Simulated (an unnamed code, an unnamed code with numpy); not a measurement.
# AlN: the band gap under zero-point and thermal motion, part 4 of 6

Wanted: the zero-point renormalisation and temperature dependence of the gap of AlN.

unnamed code; DFT LDA, scalar-relativistic, plane waves, PAW.

So far, gap on the ground-state mesh (eV): step 2 (run at the given cell) 4.21; step 3 (curvature at the band edges) 4.21; step 6 (frozen phonon, mode 12, mode frequency 711.44 cm⁻¹) 4.20; step 15 (phonons, k-mesh 10×10×6, q mesh 2×2×1) 4.21.

The database entry behind the starting cell differs from later determinations by our own check (inner coordinate u about 0.002 short), so it need not match the best structure at ambient conditions.

## (17) Thermal line, sign 1

All modes are displaced at once by their r.m.s. amplitudes at 0 K with random signs.

input.yaml reads:

```yaml
crystal:
  lattice:
    - [6.2259999054, -1.0e-10, 0.0]
    - [-3.1129999526, 5.391874082, 0.0]
    - [0.0, 0.0, 4.981]
  atoms:
    - { symbol: Al, position: [0.1682422791, 0.329837617, 0.9961239494] }
    - { symbol: Al, position: [0.6671787126, 0.3339642929, 0.9889689708] }
    - { symbol: Al, position: [0.1700827639, 0.8357220689, 1.0042000541] }
    - { symbol: Al, position: [0.6788067859, 0.8306828597, 0.9916918213] }
    - { symbol: Al, position: [0.329427201, 0.1748041764, 0.4975973735] }
    - { symbol: Al, position: [0.8257430484, 0.1591285887, 0.4874792042] }
    - { symbol: Al, position: [0.3323223727, 0.6716319767, 0.4992401224] }
    - { symbol: Al, position: [0.8406543715, 0.6661949324, 0.516526321] }
    - { symbol: "N", position: [0.1537512293, 0.3342573616, 0.3884760804] }
    - { symbol: "N", position: [0.6785660668, 0.3474455578, 0.3833103777] }
    - { symbol: "N", position: [0.1629200199, 0.8340067008, 0.3676137792] }
    - { symbol: "N", position: [0.6460951786, 0.8140777722, 0.3834284884] }
    - { symbol: "N", position: [0.3309331621, 0.1632908174, 0.8838023557] }
    - { symbol: "N", position: [0.8309192055, 0.1709730801, 0.8802289659] }
    - { symbol: "N", position: [0.3348471812, 0.6589857678, 0.9009661506] }
    - { symbol: "N", position: [0.8379711359, 0.6731748695, 0.8802644981] }
kpoints:
  mp_grid: { grid: [3, 3, 3] }
hamiltonian:
  xc: lda
scf:
  occupations: { method: gaussian, width: 0.01 }
  n_extra_bands: 8
output:
  stress: true
  eigenvalues: true
  eigenstates: { kpoints: [[0.0, 0.0, 0.0], [0.0, 0.0, 0.0]] }
```

Started as:

```
> dft run input.yaml --threads 8 --pin off --max-ram 16384MiB --backend cpu --events-out ev --progress --plain --runs-dir out
```

Numbers of over 12 decimals in the logs are rounded to 6 here.

What it wrote:

```text
[...]
Crystal: 16 atoms, lattice volume = 167.211 Å³
Basis set: ecut = 420 eV, 3269 PW (Γ)
Bands: 40, of which v1, the nominal top of the filled ones, is band 32 counted from 1 (31 counted from 0)
Symmetry: 1 space group operations
[...]
k-points: 14 of 27 (time reversal used)
[...]
SCF iter   1: F=—  HF=-7118.075758 eV  |F-HF|=—  |Δ(HF+E_count)|=         —  Δρ=9.16e-3  dr2=1.61e-1  ethr=1.77e-3  ⟨swp⟩=7.9  Hψ=2859  notcnv=0
[...]
SCF iter   7: F=-7118.024613 eV  HF=-7118.024613 eV  |F-HF|=1.66e-8  |Δ(HF+E_count)|=   4.14e-8  Δρ=3.67e-6  dr2=2.38e-8  ethr=1.56e-10  ⟨swp⟩=10.0  Hψ=2215  notcnv=0
SCF 1 converged in 7 iterations: F = -7118.024613 eV  dr2 = 2.38e-8
[...]
SCF converged after 7 iterations
Free energy (F): -7118.024613 eV
[...]
Internal energy: -7118.024613 eV  (E = F + TS)
E sigma→0 (E₀):  -7118.024613 eV
Fermi energy:    8.983026 eV
[...]
--- Stress (GPa, compression-positive) ---
       -2.592870       0.074757      -1.391009
        0.074757      -4.093507      -0.074523
       -1.391009      -0.074523      -4.374364
  P = ⅓ Tr σ = -3.6869 GPa (-36.869 kbar)
--- Band table (eV; the first three rows and the last of 14) ---
  k-point 0: bands = [... 28 lower, 6.2818, 6.6385, 6.6826, 6.9864, 10.9797, 12.2755, 12.4432, 12.4709, ... 4 higher]
  k-point 1: bands = [... 28 lower, 6.0900, 6.1914, 6.5012, 6.5308, 11.5351, 11.6822, 11.7770, 12.3358, ... 4 higher]
  k-point 2: bands = [... 28 lower, 6.1066, 6.2923, 6.5533, 6.8231, 12.1570, 12.4622, 12.5610, 12.9484, ... 4 higher]
  k-point 13: bands = [... 28 lower, 6.0972, 6.1673, 6.2349, 6.3773, 12.2536, 12.5120, 12.5863, 12.9143, ... 4 higher]
```

It took 1.9 s on 8 threads of Arm Neoverse V2, shared host; peak memory 0.54 GiB.

This step gave:

| Quantity | Value |
| --- | --- |
| free energy | -7118.0246 eV |
| pressure | -3.687 GPa |
| energy per atom | -444.8765 eV |

From the run's Fermi level; bands 1 to 32 are filled. Levels at the listed points:

```tsv
k1	k2	k3	band 30 (eV)	band 31 (eV)	band 32 (eV)	band 33 (eV)	band 34 (eV)	band 35 (eV)
0	0	0	-2.345	-2.3	-1.997	1.997	3.292	3.46
0	0	0	-2.345	-2.3	-1.997	1.997	3.292	3.46
```

The run ends at a pressure of -3.69 GPa.

## (18) Displaced supercell, sign -1

The mirror configuration, which cancels the odd orders.

input.yaml reads:

```yaml
crystal:
  lattice:
    - [6.2259999054, -1.0e-10, 0.0]
    - [-3.1129999526, 5.391874082, 0.0]
    - [0.0, 0.0, 4.981]
  atoms:
    - { symbol: Al, position: [0.1650910542, 0.3368290497, 1.0020099518] }
    - { symbol: Al, position: [0.6661546207, 0.3327023738, 1.0091649304] }
    - { symbol: Al, position: [0.1632505694, 0.8309445978, 0.9939338471] }
    - { symbol: Al, position: [0.6545265474, 0.8359838069, 1.0064420799] }
    - { symbol: Al, position: [0.3372394656, 0.1585291569, 0.5005365277] }
    - { symbol: Al, position: [0.8409236183, 0.1742047446, 0.510654697] }
    - { symbol: Al, position: [0.334344294, 0.6617013567, 0.4988937788] }
    - { symbol: Al, position: [0.8260122951, 0.6671384009, 0.4816075802] }
    - { symbol: "N", position: [0.179582104, 0.3324093051, 0.3733900184] }
    - { symbol: "N", position: [0.6547672665, 0.3192211089, 0.3785557211] }
    - { symbol: "N", position: [0.1704133134, 0.8326599658, 0.3942523196] }
    - { symbol: "N", position: [0.6872381547, 0.8525888945, 0.3784376104] }
    - { symbol: "N", position: [0.3357335045, 0.1700425159, 0.8780637431] }
    - { symbol: "N", position: [0.8357474612, 0.1623602532, 0.8816371329] }
    - { symbol: "N", position: [0.3318194854, 0.6743475655, 0.8608999482] }
    - { symbol: "N", position: [0.8286955308, 0.6601584638, 0.8816016007] }
kpoints:
  mp_grid: { grid: [3, 3, 3] }
hamiltonian:
  xc: lda
scf:
  occupations: { method: gaussian, width: 0.01 }
  n_extra_bands: 8
output:
  stress: true
  eigenvalues: true
  eigenstates: { kpoints: [[0.0, 0.0, 0.0], [0.0, 0.0, 0.0]] }
```

What it wrote:

```text
[...]
Crystal: 16 atoms, lattice volume = 167.211 Å³
Basis set: ecut = 420 eV, 3269 PW (Γ)
Bands: 40, of which v1, the nominal top of the filled ones, is band 32 counted from 1 (31 counted from 0)
Symmetry: 1 space group operations
[...]
k-points: 14 of 27 (time reversal used)
[...]
k-point 0: bands = [... 28 lower, 6.2656, 6.6733, 6.7448, 6.8535, 10.9631, 12.1907, 12.3390, 12.4369, ... 4 higher]
  k-point 1: bands = [... 28 lower, 6.1238, 6.2331, 6.5242, 6.5970, 11.5286, 11.6493, 11.6986, 12.2721, ... 4 higher]
  k-point 2: bands = [... 28 lower, 5.9962, 6.3619, 6.6185, 6.7027, 12.1379, 12.2708, 12.5294, 12.9231, ... 4 higher]
  k-point 13: bands = [... 28 lower, 6.0246, 6.1282, 6.2123, 6.3832, 12.1304, 12.4733, 12.5705, 12.8736, ... 4 higher]
[key lines of the parts left out:]
SCF converged after 7 iterations
Free energy (F): -7118.067822 eV
Fermi energy:    8.908281 eV
P = ⅓ Tr σ = -3.6616 GPa (-36.616 kbar)
```

It took 1.9 s on 8 threads; peak memory 0.54 GiB; 13 s of CPU time.

This step gave:

| Property | Result |
| --- | --- |
| free energy | -7118.0678 eV |
| pressure | -3.662 GPa |
| energy per atom | -444.8792 eV |

From the run's Fermi level; bands 1 to 32 are filled. Levels at the listed points:

```tsv
k1	k2	k3	band 30 (eV)	band 31 (eV)	band 32 (eV)	band 33 (eV)	band 34 (eV)	band 35 (eV)
0	0	0	-2.235	-2.163	-2.055	2.055	3.282	3.431
0	0	0	-2.235	-2.163	-2.055	2.055	3.282	3.431
```

The run ends at a pressure of -3.66 GPa.

## (19) The gap's renormalisation, supercell 2×2×1, supercell k mesh 3×3×3

Each thermal configuration displaces all atoms of the supercell along all modes at once, with r.m.s. amplitudes and random signs, and is paired with its mirror image. A pair's edges are averaged and taken against the cell at rest. The pairs give the spread. Only the first pair of displaced runs is shown.

This step: DFT LDA, scalar-relativistic, plane waves, PAW (unnamed code with numpy post-processing).

This step gave:

- gap at rest: 4.210 eV
- modes left out: 0
- atoms: 16
- zero point renormalisation: -143.6 meV
- Fröhlich term left out: -183.3 meV at 0 K: isotropic Froehlich term of the waves longer than the supercell, not in the shifts above

Fixed cell; edges from the mean electrostatic potential; means over the degenerate sets; no Froehlich term for waves longer than the supercell; rows above 0 K are left out, by a rule for cells under 30 atoms. Renormalisation, by row:

```tsv
T (K)	pairs of lines	gap shift (meV)	standard error (meV)	valence edge (meV)	conduction edge (meV)	potential energy (meV/atom)	harmonic value (meV/atom)	pressure change (GPa)
0	6	-143.6	9.5	52	-91.6	46.44	46.19	1.21
```

## (20) Phonons, k-mesh 12×12×6, q mesh 4×4×2

This step: DFT LDA, scalar-relativistic, plane waves, PAW (unnamed code).

System of this step: AlN. Symmetry: P6_3mc, No. 186, hexagonal system. Conventional cell: a = 3.113 Å, b = 3.113 Å, c = 4.981 Å, α = 90.00°, β = 90.00°, γ = 120.00°. Nearest to Al lie 4 N at 1.89 to 1.90 Å. N has 4 Al at 1.89 to 1.90 Å nearest. Farther neighbours and most contacts between anions are not listed.

input.yaml reads:

```yaml
crystal:
  lattice:
    - [3.1129999527, 0.0, 0.0]
    - [-1.5564999763, 2.695937041, 0.0]
    - [0.0, 0.0, 4.981]
  atoms:
    - { symbol: Al, position: [0.3333333333, 0.6666666667, -0.0009330494] }
    - { symbol: Al, position: [0.6666666667, 0.3333333333, 0.4990669506] }
    - { symbol: "N", position: [0.3333333333, 0.6666666667, 0.3809330494] }
    - { symbol: "N", position: [0.6666666667, 0.3333333333, 0.8809330494] }
kpoints:
  mp_grid: { grid: [12, 12, 6] }
hamiltonian:
  xc: lda
scf:
  occupations: { method: fixed }
output:
  eigenvalues: true
phonons:
  method: dfpt
  qmesh: [4, 4, 2]
  temperatures: { t_max: 1000, t_step: 50 }
  qpath:
    path:
      - [[0.0, 0.0, 0.0], [0.5, 0.0, 0.0], [0.33333333, 0.33333333, 0.0], [0.0, 0.0, 0.0], [0.0, 0.0, 0.5], [0.5, 0.0, 0.5], [0.33333333, 0.33333333, 0.5], [0.0, 0.0, 0.5]]
      - [[0.5, 0.0, 0.5], [0.5, 0.0, 0.0]]
      - [[0.33333333, 0.33333333, 0.5], [0.33333333, 0.33333333, 0.0]]
    npoints: 10
```

What it wrote:

```text
[...]
711.45      1             0.0000
        869.94      1            36.1745
--- Phonons (arbitrary-q DFPT): 8 irreducible q on the 4×4×2 mesh ---
[...]
q = [0.0000, 0.0000, -0.5000] (star 1, 4 solved perturbations in 684 linear systems a pass and spin channel, the states on 242 of 864 k-point pairs; hermiticity 1.25e-7, symmetrization 1.84e-10): 174.88 174.88 174.88 174.88 341.21 341.21 647.09 647.09 647.09 647.09 813.82 813.82
[...]
interpolated dispersion: 94 rows × 12 modes
[...]
[key lines of the parts left out:]
SCF converged after 7 iterations
Free energy (F): -1779.699750 eV
Fermi energy:    6.852232 eV
```

Elapsed: 1.8 min, on 8 threads; peak memory 1.4 GiB.

LO-TO term included. Phonon branches along the path, in cm⁻¹:

```tsv
point	branch 1	branch 2	branch 3	branch 4	branch 9	branch 10	branch 11	branch 12
Γ	0	0	0	240	641	655	711	893
halfway	166	182	300	311	655	664	707	844
M	226	304	342	401	655	660	714	735
halfway	292	317	382	399	663	669	705	728
K	356	356	360	447	684	685	685	717
halfway	208	219	326	340	656	660	704	824
Γ	0	0	0	240	641	655	711	893
halfway	96	96	178	224	652	652	754	855
A	175	175	175	175	647	647	814	814
halfway	249	249	271	271	649	649	794	794
L	270	270	297	297	658	658	713	713
halfway	256	256	357	357	676	676	708	708
H	248	248	411	411	683	683	703	703
halfway	262	262	293	293	658	658	782	782
A	175	175	175	175	647	647	814	814
jump to L	270	270	297	297	658	658	713	713
halfway	251	276	330	335	653	662	712	726
M	226	304	342	401	655	660	714	735
jump to H	248	248	411	411	683	683	703	703
halfway	295	295	377	438	685	685	690	714
K	356	356	360	447	684	685	685	717
```

On this path the spectrum ends at 893 cm⁻¹ (at Γ). No branch goes imaginary on this path.

(Part 4 of 6 ends here.)

[Launcher and loader lines and one remark on files are left out of these logs.]

[Logs are printed without paths, hosts, clocks, repeated set-up lines and the standing remarks that a program may print on its own settings, such as how far it seeks lower states.]

[Hosts, paths, dates, database ids (printed as entryN), source tags and the programs' standing remarks are cut or masked in the printed files.]
